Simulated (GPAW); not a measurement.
### Na K ELNES/XANES of Na on a Li site in Li2ZrN2 from DFT

The cell holds 20 atoms: 4 Zr, 8 N, 1 Na and 7 Li. Its edges and angles: a = 6.346 Å, b = 6.346 Å, c = 6.557 Å, α = 75.0°, β = 105.0°, γ = 62.2°. It derives from Li2ZrN2. Na on a Li site, neutral, in a 20-site supercell of Li2ZrN2, atoms relaxed.

| Quantity | Value |
| --- | --- |
| method | X-ray absorption from dipole matrix elements to empty bands, plane-wave PAW PBE (and 2 further levels or steps) |
| program | GPAW 26.7.0 |
| settings of one run | absorber element Na, edge K, core hole XCH, cutoff 450 eV, 3×3×3 k-mesh, smearing width 0.04 eV, charge keyword -1 e, hole distance 6.346 Å, k mesh spectrum 4×4×3, empty bands 116, core width tabulated 0.3 eV |
| cost | 7 runs, 17 min in all on 4 MPI ranks of Arm Neoverse V1, shared host (the runs of this entry) |
| notes | The holes are only 6.3 Å apart, so the shape is probably not converged with cell size; no larger cell was run here. The mesh is coarse (0.37 Å⁻¹ between points), so small maxima may be mesh ripples. |
| absorber and edge | Na K, atom 13 of the ground-state input (counted from 1) |
| surroundings | 1 N at 2.12 Å and 3 N at 2.21 Å (distorted tetrahedral; the defect atom itself) |
| highest intensity below 16 eV | 15.9 eV above the zero, height 1.52 |
| photon energy of the zero, with the added terms | 1069.3 eV (raw 1081.3 eV; uncertain by a few eV) |

The Na K edge of atom 13, with 1 N at 2.12 Å and 3 N at 2.21 Å (distorted tetrahedral; the defect atom itself), has its main maxima at 3.7 eV (1.07), 6.0 eV (1.41), 9.5 eV (1.32) and 15.9 eV (1.52) above the zero, which lies near 1069 eV in photon energy (uncertain by a few eV) (Gaussian full width 0.9 eV up to 4 eV, rising linearly to 3.5 eV at 25 eV). The N K spectra of the 2 sites differ in shape by up to 10 % r.m.s. after the best shift, and their zeros spread over 0.17 eV.

[Hosts, paths, dates, database ids (printed as entryN), source tags and the programs' standing remarks are cut or masked in the printed files.]

[Lists of maxima count a maximum above −3 eV only where it reaches 4 % of the highest in the window and stands out from its surroundings by 2 % of it (1.5 % where it reaches 55 %); shoulders and weaker maxima are passed over, and of the rest the first, up to two pre-edge ones and the few strongest are named.]
